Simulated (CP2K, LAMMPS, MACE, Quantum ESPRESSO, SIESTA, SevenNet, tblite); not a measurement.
# Pressure against volume in glassy 65SnO2-35SiO2 (mol %) (60 atoms), QE, PBE

Density of this cell: 4.76 g/cm³. The cell holds 60 atoms: 13 Sn, 7 Si and 40 O. Cell: a = 9.395 Å, b = 9.395 Å, c = 9.395 Å, α = 90.0°, β = 90.0°, γ = 90.0°. 60 atoms (13 Sn, 7 Si, 40 O) placed at random at 4.63 g/cm³, melted at 4000 K for 10 ps at fixed volume with the Morse and Coulomb pair potential with partial charges (Pedone, Malavasi, Menziani, Cormack and Segre, J. Phys. Chem. B 110, 11780 (2006)). Quenched from 4000 K to 300 K at 10 K/ps and fixed volume, held 10 ps at zero pressure, then minimised at fixed cell. Then the atoms were relaxed with MACE MP-0b3 medium in the fixed cell.

Calculated with Quantum ESPRESSO 7.5: PBE; plane waves, SSSP efficiency, 60/480 Ry; k-points Γ. The unchanged cell has V0 = 13.822 Å³ an atom and P0 = 0.219 GPa. It is scaled evenly, and MACE MP-0b3 medium relaxes the atoms at each volume before the single point.

```
volume (Å³/atom)  pressure (GPa)
          12.993               ?
          13.408           2.759
          14.237          -1.227
          14.652          -3.278
```

**Question.** Fit a second-order expansion in ln V to the rows given and extrapolate to the withheld row.

**Working.**

To second order in u = ln(V/V0), P = P0 − B u + ½ B B′ u², with B the bulk modulus at V0 and B′ its pressure derivative. So v = (P − P0)/u is a line in u, with intercept −B and slope ½ B B′.

```
         u   v (GPa)
-0.0304592  -83.3804
 0.0295588  -48.9093
 0.0582689  -60.0149
```

With n = 3: mean u = 0.0191228, mean v = -64.1015, Σ(u − ū)² = 0.0040997, Σ(u − ū)(v − v̄) = 1.2744. Slope b = 1.2744 / 0.0040997 = 310.85; intercept a = v̄ − b ū = -70.046.

So B = 70.0 GPa and B′ = 2b/B = 8.9. At the withheld volume u = -0.06188, v = a + b u = -89.28 GPa, and P = P0 + u v.

Prediction at 12.993: 5.743 GPa. The run gave 4.395 GPa, so the fit is high by 1.3 GPa (31 % of the value).

B′ = 8.9 rests on three points, and the miss at the fourth puts it in doubt. Among the rows given, the largest miss of the fit is at 14.652, by 0.47 GPa (6.1 % of the range of the table).

Limits: Static cells at zero temperature, with the cell shape held. The atoms follow MACE MP-0b3 medium, not this level's own minimum.

Measured cost of this study's runs, whether or not they are used above (Si7Sn13O40, 60 atoms), on shared hosts:

| program | run | level | k-mesh | hardware | runs | wall time |
| --- | --- | --- | --- | --- | --- | --- |
| Quantum ESPRESSO's pw.x | SCF | PBE | 1×1×1 | 2 MPI ranks of Arm Neoverse V1 | 5 | 3.2 to 3.8 min each |

[Logs are printed without paths, hosts, clocks, repeated set-up lines and the standing remarks that a program may print on its own settings, such as how far it seeks lower states.]

[Hosts, paths, dates, database ids (printed as entryN), source tags and the programs' standing remarks are cut or masked in the printed files.]
